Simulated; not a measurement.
# RbCl (Fm-3m): from the cell to its phonons, part 2 of 3

Task: relax RbCl (Fm-3m), then find its harmonic phonons.

DFT PBE, scalar-relativistic, plane waves, PAW.

So far. Step 3 (Relaxing to small forces for the phonons): The forces vanish by symmetry and the pressure is 0.005 GPa, within the tolerances set. The cell now holds 37.57 Å³/atom. The relaxed cell has a = 6.698 Å (conventional setting).

The database entry behind the starting cell differs from later determinations by our own check (about 0.5 % short), so it need not match the best structure at ambient conditions.

## Step 4: Linear response at the zone centre

The zone centre comes first: it holds the modes that light can see, as far as symmetry allows. The response to a homogeneous field gives the Born charges and the dielectric tensor.

input.yaml

```yaml
crystal:
  lattice:
    - [0.0, 3.349126005, 3.349126005]
    - [3.349126005, 0.0, 3.349126005]
    - [3.349126005, 3.349126005, 0.0]
  atoms:
    - { symbol: Rb, position: [0.0, 0.0, 0.0] }
    - { symbol: Cl, position: [0.5, 0.5, 0.5] }
kpoints:
  mp_grid: { grid: [8, 8, 8] }
hamiltonian:
  xc: pbe
scf:
  occupations: { method: fixed }
output:
  eigenvalues: true
phonons:
  method: dfpt
  dielectric: true
  rigid_motions: translations
```

Run with:

```sh
> dft run input.yaml --threads 4 --pin off --max-ram 7168MiB --backend cpu --events-out ev --progress --plain --runs-dir out
```

Numbers of over 12 decimals in the logs are rounded to 6 here.

What it wrote:

```text
[...]
Crystal: 2 atoms, lattice volume = 75.132 Å³
Basis set: ecut = 420 eV, 1459 PW (Γ), exchange–correlation on 64×64×64 points (8 copies of the dense FFT grid, shifted against one another)
Bands: 12, of which v1, the nominal top of the filled ones, is band 8 counted from 1 (7 counted from 0)
Symmetry: 48 space group operations
k-points: 59 of 512 (irreducible under 8 space group operations, time reversal used)
[...]
SCF iter   1: F=—  HF=-4350.764784 eV  |F-HF|=—  |Δ(HF+E_count)|=         —  Δρ=1.65e-4  dr2=3.28e-5  ethr=1.77e-3  ⟨swp⟩=6.1  Hψ=4039  notcnv=0  defer=114
[...]
SCF iter   6: F=-4350.765100 eV  HF=-4350.765100 eV  |F-HF|=2.73e-11  |Δ(HF+E_count)|=  4.09e-11  Δρ=1.48e-7  dr2=9.45e-12  ethr=1.00e-12  ⟨swp⟩=8.9  Hψ=5330  notcnv=0
SCF 1 converged in 6 iterations: F = -4350.765100 eV  dr2 = 9.45e-12
[...]
DFPT response loops at Γ: preconditioner auto → none (the input reference at scf.mixing.eps_inf says where Resta's filter doesn't serve); β = 0.50; Broyden in place of MSR1
SCF converged after 6 iterations
Free energy (F): -4350.765100 eV
[...]
Internal energy: -4350.765100 eV  (E = F + TS)
E sigma→0 (E₀):  -4350.765100 eV
Fermi energy:    0.664042 eV
[...]
--- Band table (eV; the first three rows and the last of 59) ---
  k-point 0: bands = [... 4 lower, -7.4343, 0.6640, 0.6640, 0.6640, 5.4995, 8.6089, 8.6089, 8.6089]
  k-point 1: bands = [... 4 lower, -7.4320, 0.5239, 0.6185, 0.6185, 5.8422, 8.4891, 8.7930, 8.7930]
  k-point 2: bands = [... 4 lower, -7.4266, 0.2288, 0.5124, 0.5124, 6.7023, 8.3629, 9.3233, 9.3233]
  k-point 58: bands = [... 4 lower, -7.4277, 0.2702, 0.4280, 0.4280, 8.2501, 8.2501, 9.7326, 9.7864]
--- Phonons (Γ-DFPT): 2 representative perturbations + reference, on 59 of 512 k-points (Σ response iterations 7) ---
  k mesh reduced under 8 symmetry operations, with k and −k counted as one. Each operation leaves every solved perturbation unchanged. A smaller set is not considered because the run solves the response to a homogeneous field
  ASR residual: 4.013e-4 → 0.000e0 eV/Å²; symmetrization residual: 4.430e-7 eV/Å²
  ASR residual per site (eV/Å²): 4.01e-4 4.29e-5
  Γ frequencies (cm⁻¹): 0.00 0.00 0.00 101.68 101.68 101.68
  ε∞ (high-frequency dielectric tensor):
        2.280028    -0.000000    -0.000000
        0.000000     2.280028    -0.000000
        0.000000    -0.000000     2.280028
  ε⁰ (static dielectric tensor: ions relaxed, cell fixed):
        5.717692    -0.000000    -0.000000
       -0.000000     5.717692    -0.000000
       -0.000000    -0.000000     5.717692
  ε⁰ − ε∞ (ionic part):
        3.437664    -0.000000    -0.000000
       -0.000000     3.437664    -0.000000
       -0.000000    -0.000000     3.437664
  softest optical mode at Γ: 101.68 cm⁻¹; the repairs (sum rule, projections) moved no ω² at Γ by more than (1.14 cm⁻¹)²
  Born effective charges Z* (e; rows j = field, columns β = displacement):
    site 0:
         1.16614   -0.00000    0.00000
        -0.00000    1.16614   -0.00000
        -0.00000   -0.00000    1.16614
    site 1:
        -1.16614    0.00000    0.00000
         0.00000   -1.16614    0.00000
         0.00000    0.00000   -1.16614
  Z* charge neutrality: 2.370e-5 e pre-enforcement
  k-mesh period / interband length: 37.9 Å / 1.19 Å = 31.95 at k = (0.0000, 0.0000, 0.0000), direct gap 4.835 eV — 14 or more, which is no proof of convergence
  optical modes at Γ without the LO–TO term, one row a degenerate level:
      ω (cm⁻¹)  modes    IR ((D/Å)²/amu)
        101.68      3             3.7562
  optical modes at Γ + LO–TO along q̂ = [1.0000, 0.0000, 0.0000]:
      ω (cm⁻¹)  modes    IR ((D/Å)²/amu)
        101.68      2             2.5042
        161.02      1             1.2521
  optical modes at Γ + LO–TO along q̂ = [0.0000, 1.0000, 0.0000]:
      ω (cm⁻¹)  modes    IR ((D/Å)²/amu)
        101.68      2             2.5042
        161.02      1             1.2521
  optical modes at Γ + LO–TO along q̂ = [0.0000, 0.0000, 1.0000]:
      ω (cm⁻¹)  modes    IR ((D/Å)²/amu)
        101.68      2             2.5042
        161.02      1             1.2521
```

Wall time 7.1 s (4 threads of Arm Neoverse V1, shared host); peak memory 0.51 GiB.

This step gave:

```
sum-rule residual before enforcement                    : 4.01e-4 eV/Å²
miss of the charge sum rule                             : 2.37e-5 e
point group                                             : m-3m
highest optical mode at the zone centre (no LO-TO term) : 101.7 cm⁻¹
lowest optical zone-centre mode                         : 101.7 cm⁻¹
mean high-frequency dielectric constant                 : 2.28
largest Born charge (third of the trace)                : 1.166 e
mean static dielectric constant                         : 5.718
top of the zone-centre spectrum with the field          : 161.0 cm⁻¹
```

Without the LO-TO term. Patterns of degenerate modes are one choice out of their space. The modes at Γ (shares of kinetic energy by element, %):

```
mode  frequency (cm⁻¹)  symmetry  Rb %  Cl %
   1               0.0  acoustic    71    29
   2               0.0  acoustic    71    29
   3               0.0  acoustic    71    29
   4             101.7       T1u    29    71
   5             101.7       T1u    29    71
   6             101.7       T1u    29    71
```

Displacements in mode 6 (101.7 cm⁻¹), the largest set to 1:
```
Rb1  0.00  0.05 -0.41
Cl2  0.00 -0.12  1.00
```

Optical modes at the zone centre, without and with the macroscopic field of the longitudinal modes; each column is sorted by frequency, so a row need not hold one and the same mode. Modes with and without the field, by row:

```
rank among optical modes  no field (cm⁻¹)  q along (1, 0, 0) (cm⁻¹)
                       1            101.7                     101.7
                       2            101.7                     101.7
                       3            101.7                       161
```

Born charge (rows field, columns displacement) (e), principal values of the symmetric part by kind of site:

```
atom  atoms with these values    low  middle   high   mean
 Rb1                        1   1.17    1.17   1.17   1.17
 Cl2                        1  -1.17   -1.17  -1.17  -1.17
```

In full for Cl2:

```
-1.17  0.00  0.00
 0.00 -1.17  0.00
 0.00  0.00 -1.17
```

High-frequency dielectric tensor:

```
2.28 0.00 0.00
0.00 2.28 0.00
0.00 0.00 2.28
```

Static dielectric tensor (ions relaxed, fixed cell):

```
5.72 0.00 0.00
0.00 5.72 0.00
0.00 0.00 5.72
```

Transverse modes. Infrared lines, with heights relative to the strongest:

```
position (cm⁻¹)  label  relative intensity
            102    T1u                 100
```

Before it was imposed, the acoustic sum rule was missed by 4.0e-4 eV/Å² and the charge sum rule by 2.4e-5 e. Small misses are needed for a sound result but don't prove that mesh and cutoff are converged. The lowest optical mode is real, 102 cm⁻¹.

## Step 5: Response at finite wavevector

Stability and thermal properties need the whole zone. Linear response on a 4×4×4 q mesh gives force constants as far as a supercell of that size would, and the tensors from the zone-centre run are typed in so that the long-range dipole term is interpolated apart.

input.yaml, the sections that differ from step 4:

```yaml
phonons:
  method: dfpt
  qmesh: [4, 4, 4]
  temperatures: { t_max: 1000, t_step: 50 }
  qpath:
    path:
      - [[0.0, 0.0, 0.0], [0.5, 0.0, 0.5], [0.625, 0.25, 0.625]]
      - [[0.375, 0.375, 0.75], [0.0, 0.0, 0.0], [0.5, 0.5, 0.5], [0.5, 0.25, 0.75], [0.5, 0.0, 0.5]]
    npoints: 10
  non_analytic_term:
    high_frequency_dielectric_tensor: [[2.28, 0.0, 0.0], [0.0, 2.28, 0.0], [0.0, 0.0, 2.28]]
    born_effective_charges:
      - { species: Rb, tensor: [[1.1661, 0.0, 0.0], [0.0, 1.1661, 0.0], [0.0, 0.0, 1.1661]] }
      - { species: Cl, tensor: [[-1.1661, 0.0, 0.0], [0.0, -1.1661, 0.0], [0.0, 0.0, -1.1661]] }
    source: "zone-centre run at this cell"
# crystal, kpoints, hamiltonian, scf, output: as in step 4
```

What it wrote:

```text
[...]
Crystal: 2 atoms, lattice volume = 75.132 Å³
Basis set: ecut = 420 eV, 1459 PW (Γ), exchange–correlation on 64×64×64 points (8 copies of the dense FFT grid, shifted against one another)
Bands: 12, of which v1, the nominal top of the filled ones, is band 8 counted from 1 (7 counted from 0)
Symmetry: 48 space group operations
k-points: 29 of 512
[...]
SCF iter   1: F=—  HF=-4350.764853 eV  |F-HF|=—  |Δ(HF+E_count)|=         —  Δρ=1.51e-4  dr2=2.41e-5  ethr=1.77e-3  ⟨swp⟩=6.0  Hψ=1986  notcnv=0  defer=54
[...]
SCF iter   8: F=-4350.765100 eV  HF=-4350.765100 eV  |F-HF|=9.09e-13  |Δ(HF+E_count)|=  1.52e-10  Δρ=9.42e-8  dr2=4.73e-12  ethr=1.00e-12  ⟨swp⟩=9.8  Hψ=2276  notcnv=0
SCF 1 converged in 8 iterations: F = -4350.765100 eV  dr2 = 4.73e-12
[...]
NSCF: frozen V_eff on 29 k-points
[...]
DFPT response loops at q = (0, 0, 0) (fractional): preconditioner auto → none (the input reference at scf.mixing.eps_inf says where Resta's filter doesn't serve); β = 0.50; Broyden in place of MSR1
[...]
SCF converged after 8 iterations
Free energy (F): -4350.765100 eV
[...]
Internal energy: -4350.765100 eV  (E = F + TS)
E sigma→0 (E₀):  -4350.765100 eV
Fermi energy:    0.664041 eV
[...]
--- Band table (eV; the first three rows and the last of 29) ---
  k-point 0: bands = [... 4 lower, -7.4343, 0.6640, 0.6640, 0.6640, 5.4995, 8.6089, 8.6089, 8.6089]
  k-point 1: bands = [... 4 lower, -7.4320, 0.5239, 0.6185, 0.6185, 5.8422, 8.4891, 8.7930, 8.7930]
  k-point 2: bands = [... 4 lower, -7.4266, 0.2288, 0.5124, 0.5124, 6.7023, 8.3629, 9.3233, 9.3233]
  k-point 28: bands = [... 4 lower, -7.4277, 0.2702, 0.4280, 0.4280, 8.2500, 8.2500, 9.7326, 9.7864]
--- Phonons (Γ-DFPT): 2 representative perturbations + reference (Σ response iterations 6) ---
  ASR residual: 2.063e-4 → 0.000e0 eV/Å²; symmetrization residual: 2.409e-6 eV/Å²
  ASR residual per site (eV/Å²): 2.06e-4 3.41e-5
  Γ frequencies (cm⁻¹): 0.00 0.00 0.00 101.68 101.68 101.68
--- Phonons (arbitrary-q DFPT): 8 irreducible q on the 4×4×4 mesh ---
  q = [0.0000, 0.0000, 0.0000] (star 1, of the zone-centre solve; hermiticity 5.06e-6, symmetrization 2.52e-13): -0.00 -0.00 0.00 101.68 101.68 101.68
  q = [0.0000, 0.0000, 0.2500] (star 8, 2 solved perturbations on 288 of 512 k-point pairs; hermiticity 2.85e-6, symmetrization 1.51e-8): 39.56 39.56 58.55 99.26 99.26 151.89
[...]
q = [0.0000, 0.2500, 0.2500] (star 6, 4 solved perturbations in 528 linear systems a pass and spin channel, the states on 164 of 512 k-point pairs; hermiticity 2.56e-6, symmetrization 9.04e-8): 30.57 30.57 71.16 103.97 103.97 135.15
[...]
sum rule: each row above includes the acoustic sum rule's correction from the zone centre's row sums; it moved no ω² by more than (0.81 cm⁻¹)²
  mesh force constants: q→R imaginary residual 4.04e-18; ASR residual 2.063e-4 → 0.000e0 eV/Å²; symmetrization residual 1.554e-15 eV/Å²
  interpolated dispersion: 63 rows × 6 modes
  density of states and harmonic sums: on the 16×16×16 q-mesh, interpolated from the force constants of a 4×4×4 supercell (with the dipole–dipole term of supplied tensors)
  largest difference from the sums on the solved wave vectors: F 1.46e-2 eV, S 1.86e-5 and C_V 3.97e-6 eV/K
  zero-point energy: 0.031556 eV/cell   skipped modes (ω ≤ 0): 3   left out of the sums: 1.22e-4 of the cell's modes: C_V's classical limit lies that fraction below 3 k_B per atom; for a crystal, a wire or a layer, F and S can be off by more, and a phonons.interpolated_qmesh denser along its periods is the remedy for the sampling
```

Run time: 89 s. Hardware: 4 threads; peak memory 1.1 GiB.

Numbers from this step:

- sum-rule residual before enforcement: 2.06e-4 eV/Å²
- lowest frequency on the path: 0 cm⁻¹
- highest frequency on the path or at a solved wavevector: 161 cm⁻¹
- mean frequency: 84.9 cm⁻¹
- Debye temperature (second moment): 168 K
- logarithmic mean frequency: 78.6 cm⁻¹
- lowest mode on the q mesh (acoustic modes at Γ apart): 30.57 cm⁻¹
- zero-point energy per atom: 15.78 meV
- heat capacity at 300 K: 24.56 J/(mol atoms K)
- vibrational entropy at 300 K: 49.48 J/(mol atoms K)

Frequencies (cm⁻¹) solved at each irreducible wavevector; negative means imaginary. Frequencies by wavevector, by row:

```
q in reciprocal lattice units  star  mode 1  mode 2  mode 3  mode 4  mode 5  mode 6
                        0 0 0     1       0       0       0   101.7   101.7   101.7
                     0 0 0.25     8    39.6    39.6    58.5    99.3    99.3   151.9
                     0 0 -0.5     4    58.5    58.5    93.9    95.1    95.1   135.3
                  0 0.25 0.25     6    30.6    30.6    71.2     104     104   135.2
                  0 0.25 -0.5    24    49.9    61.3    76.7   101.3   104.9   124.2
                 0 0.25 -0.25    12    49.4    58.3    80.2      95   107.5   131.1
                  0 -0.5 -0.5     3    42.1    42.1    73.6     106     106   116.1
              0.25 -0.5 -0.25     6    61.4    61.4    68.1   106.6   110.9   110.9
```

Interpolated from a 4×4×4 q mesh, with the LO-TO term (at Γ the limit along the path; where Γ stands inside the path, tables give the limit on arrival). Phonon branches along the path, in cm⁻¹:

```
    point  branch 1  branch 2  branch 3  branch 4  branch 5  branch 6
        Γ         0         0         0       102       102       161
  halfway        31        31        71       104       104       135
        X        42        42        74       106       106       116
  halfway        45        51        72       105       109       115
        U        52        68        68       102       113       114
jump to K        52        68        68       102       113       114
  halfway        38        51        68        96       106       143
        Γ         0         0         0       102       102       161
  halfway        40        40        58        99        99       152
        L        58        58        94        95        95       135
  halfway        58        61        82        99       104       126
        W        61        61        68       107       111       111
  halfway        49        56        71       107       108       114
        X        42        42        74       106       106       116
```

The phonon branches as a text plot (rows in cm⁻¹):

```
    158 |***                        ********
    151 |   *                    ***        **
    144 |    **                 *             *
    138 |      *               *               ****
    131 |                    **                    ***
    124 |       *           *                         **
    117 |        ******** **                            *     ***
    111 |              ********                         ******
    104 |******************    ************          ************
     97 |                  **********      *************
     91 |                                       *****
     84 |                   ***                *     **
     77 |       *****      *   *              *        **
     70 |      *     ******     *            *           ********
     64 |    **          * *                          *******
     57 |               *  ***** *          *  **********  ***
     50 |   *          ****  ** *          *  *              **
     44 |           ****       * ***         *                ***
     37 |       ****            *         * *
     30 |  *   *                 ****      *
     23 |   ***                   ***    **
     17 | **                        **   *
     10 | *                          *  *
      3 |*                            **
         Γ           X  U|K            Γ         L        W     X
```

(Part 2 of 3 ends here.)

[Logs are printed without paths, hosts, clocks, repeated set-up lines and the standing remarks that a program may print on its own settings, such as how far it seeks lower states.]

[Hosts, paths, dates, database ids (printed as entryN), source tags and the programs' standing remarks are cut or masked in the printed files.]
